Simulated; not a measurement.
# ZnS (Wurtzite-2H): what the settings do to the optical spectrum, part 2 of 2

Settings are changed, step by step, from a base run on ZnS (Wurtzite-2H). The cell comes from an older database entry, whose edges can differ from later determinations, mostly by under a per cent.

DFT, PBE, plane-wave PAW, default files, scalar-relativistic, independent-particle optical response without local fields.

So far, electronic dielectric constant ε∞, mean over x, y and z (by symmetry where fewer were run): step 2 (spectrum) 6.25.

The database entry behind the starting cell differs from later determinations by our own check (about 0.4 % short), so it need not match the best structure at ambient conditions.

## (6) Scissors of 1.6 eV

input.yaml reads:

```yaml
crystal:
  lattice:
    - [3.811, 0.0, 0.0]
    - [-1.9055, 3.3004228138, 0.0]
    - [0.0, 0.0, 6.234]
  atoms:
    - { symbol: Zn, position: [0.6666666667, 0.3333333333, 0.5] }
    - { symbol: Zn, position: [0.3333333333, 0.6666666667, 0.0] }
    - { symbol: S, position: [0.6666666667, 0.3333333333, 0.885] }
    - { symbol: S, position: [0.3333333333, 0.6666666667, 0.385] }
kpoints:
  mp_grid: { grid: [7, 7, 4] }
scf:
  occupations: { method: fixed }
hamiltonian:
  xc: pbe
  pseudopotentials: { kind: paw }
output:
  optics:
    e_range: [0, 14]
    de: 0.05
    sigma: 0.1
    scissors: 1.6
    nscf_kmesh: { grid: [9, 9, 4] }
    bands: { spectra_wanted_up_to: 14 }
```

Launch:

```sh
$ dft run input.yaml --threads 4 --pin off --max-ram 8192MiB --backend cpu --events-out ev --progress --plain --runs-dir out
```

Numbers of over 12 decimals in the logs are rounded to 6 here.

The program printed:

```text
[...]
Crystal: 4 atoms, lattice volume = 78.411 Å³
Basis set: ecut = 420 eV, 1521 PW (Γ)
Bands: 22, of which v1, the nominal top of the filled ones, is band 18 counted from 1 (17 counted from 0)
[...]
k-points: 24 of 196 (time reversal used)
[...]
SCF 1 converged in 9 iterations: F = -8445.419758 eV  dr2 = 6.88e-12
[...]
SCF converged after 9 iterations
Free energy (F): -8445.419758 eV
[...]
Fermi energy:    5.866352 eV
[...]
(head of the table of spectra)
# eps_inf(xx yy zz) = 5.167911 5.167911 5.189435
# eps_inf_bands = all
# eps_inf_summed_bands(xx yy zz) = 5.080291 5.080291 5.100945
# eps_inf_completed(xx yy zz) = 5.167911 5.167911 5.189435
# k_sum = mesh_cells
# eps2_relative_error = 0.0006
# eps_inf_relative_error = 0.0039
# f_sum_n_eff(xx yy zz) = 16.183132 16.183132 16.112379 of n_electrons = 36.000000
# f_sum_n_eff_momentum_only(xx yy zz) = 17.964116 17.964116 17.839774
# n_bands = 41
# n_bands_set_by = photon_energy
# valid_up_to_ev = 21.084355
# evaluated_top_ev = 38.050000
# all_electron_strengths = true
# band_completion = completed
# lanczos_steps = 8
# wanted_up_to_ev = 14.000000
# change_inside_cells = 0.0001 (estimated)
```

Run time: 45 s. Hardware: 4 threads of Arm Neoverse V1, shared host; peak memory 0.82 GiB.

Numbers from this step:

- electronic dielectric constant ε∞, mean over x, y and z (by symmetry where fewer were run): 5.175
- absorption onset, first axis (α over 10⁴ cm⁻¹, or the direct gap if that lies higher): 3.852 eV
- main peak of Im epsilon, first axis: 8.55 eV
- least direct gap on the mesh: 3.847 eV
- bands summed: 41
- spectra valid up to: 21.08 eV
- electrons in the f-sum: 16.18

The Im ε, E ∥ x or y has structure finer than the step of the table below, so its rows give means over 0.5 eV, whole bins alone (the curve runs from 0 to 14 eV). Peaks (eV: height): base run 5.40: 12.2, 5.85: 12.3, 6.95: 12.8; scissors of 1.6 eV 7.00: 12.2, 7.45: 12.3, 8.55: 12.8.

The runs together, line E ∥ x or y. The Im ε, E ∥ x or y by photon energy; means over each step:

```
photon energy (eV)  base run  scissors of 1.6 eV
               1.5         0                   0
               2.0    0.0134                   0
               2.5     0.578                   0
               3.0     0.977                   0
               3.5      1.27              9.5e-4
               4.0      3.10               0.429
               4.5      4.70               0.921
               5.0      7.91                1.20
               5.5      11.1                2.63
               6.0      10.3                4.24
               6.5      9.21                7.17
               7.0      11.3                10.9
               7.5      7.91                10.8
               8.0      6.19                8.73
               8.5      5.88                11.5
               9.0      3.79                8.42
               9.5      3.23                6.35
              10.0      3.30                6.01
              10.5      2.90                4.22
              11.0      1.93                3.24
              11.5      1.55                3.25
              12.0      1.44                3.08
              12.5      1.14                2.10
              13.0      1.07                1.57
              13.5     0.922                1.48
```

ε∞ goes from 6.25 to 5.18, the least direct gap goes from 2.25 to 3.85 eV, the onset goes from 2.29 to 3.85 eV and the main peak goes from 6.95 to 8.55 eV, at about the same cost.

## (7) Scissors of 2 eV

A scissors shift moves all empty bands up rigidly, as a cheap stand-in for the quasiparticle correction.

Changes to input.yaml since step 6:

```diff
@@ -22,3 +22,3 @@
     sigma: 0.1
-    scissors: 1.6
+    scissors: 2.0
     nscf_kmesh: { grid: [9, 9, 4] }
```

The program printed:

```text
[...]
Crystal: 4 atoms, lattice volume = 78.411 Å³
Basis set: ecut = 420 eV, 1521 PW (Γ)
Bands: 22, of which v1, the nominal top of the filled ones, is band 18 counted from 1 (17 counted from 0)
[...]
k-points: 24 of 196 (time reversal used)
[...]
SCF 1 converged in 9 iterations: F = -8445.419758 eV  dr2 = 6.88e-12
[...]
SCF converged after 9 iterations
Free energy (F): -8445.419758 eV
[...]
Fermi energy:    5.866352 eV
[...]
(head of the table of spectra)
# eps_inf(xx yy zz) = 4.971398 4.971398 4.989672
# eps_inf_bands = all
# eps_inf_summed_bands(xx yy zz) = 4.882191 4.882191 4.899509
# eps_inf_completed(xx yy zz) = 4.971398 4.971398 4.989672
# k_sum = mesh_cells
# eps2_relative_error = 0.0006
# eps_inf_relative_error = 0.0039
# f_sum_n_eff(xx yy zz) = 16.083865 16.083865 16.007852 of n_electrons = 36.000000
# f_sum_n_eff_momentum_only(xx yy zz) = 17.830788 17.830788 17.729642
# n_bands = 40
# n_bands_set_by = photon_energy
# valid_up_to_ev = 20.637428
# evaluated_top_ev = 36.750000
# all_electron_strengths = true
# band_completion = completed
# lanczos_steps = 8
# wanted_up_to_ev = 14.000000
# change_inside_cells = 0.0001 (estimated)
```

The job ended after 44 s (4 threads; peak memory 0.82 GiB).

This step gave:

- electronic dielectric constant ε∞, mean over x, y and z (by symmetry where fewer were run): 4.977
- absorption onset, first axis (α over 10⁴ cm⁻¹, or the direct gap if that lies higher): 4.247 eV
- main peak of Im epsilon, first axis: 8.95 eV
- least direct gap on the mesh: 4.247 eV
- bands summed: 40
- spectra valid up to: 20.64 eV
- electrons in the f-sum: 16.08

The Im ε, E ∥ x or y has structure finer than the step of the table below, so its rows give means over 0.5 eV, whole bins alone (the curve runs from 0 to 14 eV). Peaks (eV: height): base run 5.40: 12.2, 5.85: 12.3, 6.95: 12.8; scissors of 2 eV 7.40: 12.2, 7.85: 12.3, 8.95: 12.8.

The runs together, line E ∥ x or y. Table of Im ε, E ∥ x or y by photon energy; means over each step:

```
photon energy (eV)  base run  scissors of 2 eV
               1.5         0                 0
               2.0    0.0134                 0
               2.5     0.578                 0
               3.0     0.977                 0
               3.5      1.27                 0
               4.0      3.10            0.0134
               4.5      4.70             0.578
               5.0      7.91             0.977
               5.5      11.1              1.27
               6.0      10.3              3.10
               6.5      9.21              4.70
               7.0      11.3              7.91
               7.5      7.91              11.1
               8.0      6.19              10.3
               8.5      5.88              9.21
               9.0      3.79              11.3
               9.5      3.23              7.91
              10.0      3.30              6.19
              10.5      2.90              5.88
              11.0      1.93              3.79
              11.5      1.55              3.23
              12.0      1.44              3.30
              12.5      1.14              2.90
              13.0      1.07              1.93
              13.5     0.922              1.55
```

ε∞ goes from 6.25 to 4.98, the least direct gap goes from 2.25 to 4.25 eV, the onset goes from 2.29 to 4.25 eV and the main peak goes from 6.95 to 8.95 eV, at about the same cost.

## (8) The ladder

Times are for 4 threads of Arm Neoverse V1, shared host. The series side by side:

```
no.                 run  least direct gap on the mesh (eV)  absorption onset, first axis (α over 10⁴ cm⁻¹, or the direct gap if that lies higher) (eV)  electronic dielectric constant ε∞, mean over x, y and z (by symmetry where fewer were run)  main peak of Im epsilon, first axis (eV)  time  memory (GiB)
  1            spectrum                              2.247                                                                                       2.294                                                                                       6.247                                      6.95  49 s          0.83
  2  scissors of 0.4 eV                              2.647                                                                                       2.679                                                                                       5.924                                      7.35  47 s          0.83
  3  scissors of 0.8 eV                              3.047                                                                                       3.067                                                                                       5.643                                      7.75  48 s          0.82
  4  scissors of 1.2 eV                              3.447                                                                                       3.458                                                                                       5.395                                      8.15  46 s          0.83
  5  scissors of 1.6 eV                              3.847                                                                                       3.852                                                                                       5.175                                      8.55  45 s          0.82
  6    scissors of 2 eV                              4.247                                                                                       4.247                                                                                       4.977                                      8.95  44 s          0.82
```

## (9) Summary of results

| Quantity | Value |
| --- | --- |
| electronic dielectric constant ε∞, mean over x, y and z (by symmetry where fewer were run) (independent particles) | 6.25 |
| absorption onset, first axis (α over 10⁴ cm⁻¹, or the direct gap if that lies higher) | 2.29 eV |
| main peak of Im epsilon, first axis | 6.95 eV |
| photocurrent from vertical transitions in a film 500 nm thick on a perfect mirror (two passes), AM1.5G, no front reflection, all carriers collected | 8.87 mA/cm² |

ε∞ moves most in “scissors of 2 eV” (-20 %), “scissors of 1.6 eV” (-17 %) and “scissors of 1.2 eV” (-14 %). The absorption coefficient passes 10⁴ cm⁻¹ at 2.29 eV, inside the visible range. Across the runs of step 8 the least direct gap on the mesh runs from 2.25 eV (spectrum) to 4.25 eV (scissors of 2 eV). Excitons and phonon-assisted transitions are missing, and so are local fields; PBE gaps are as a rule too small, which pulls the onset down and ε∞ up. In the base run ε includes the program's bounded estimate of what the bands above those summed add.

[Logs are printed without paths, hosts, clocks, repeated set-up lines and the standing remarks that a program may print on its own settings, such as how far it seeks lower states.]

[Hosts, paths, dates, database ids (printed as entryN), source tags and the programs' standing remarks are cut or masked in the printed files.]
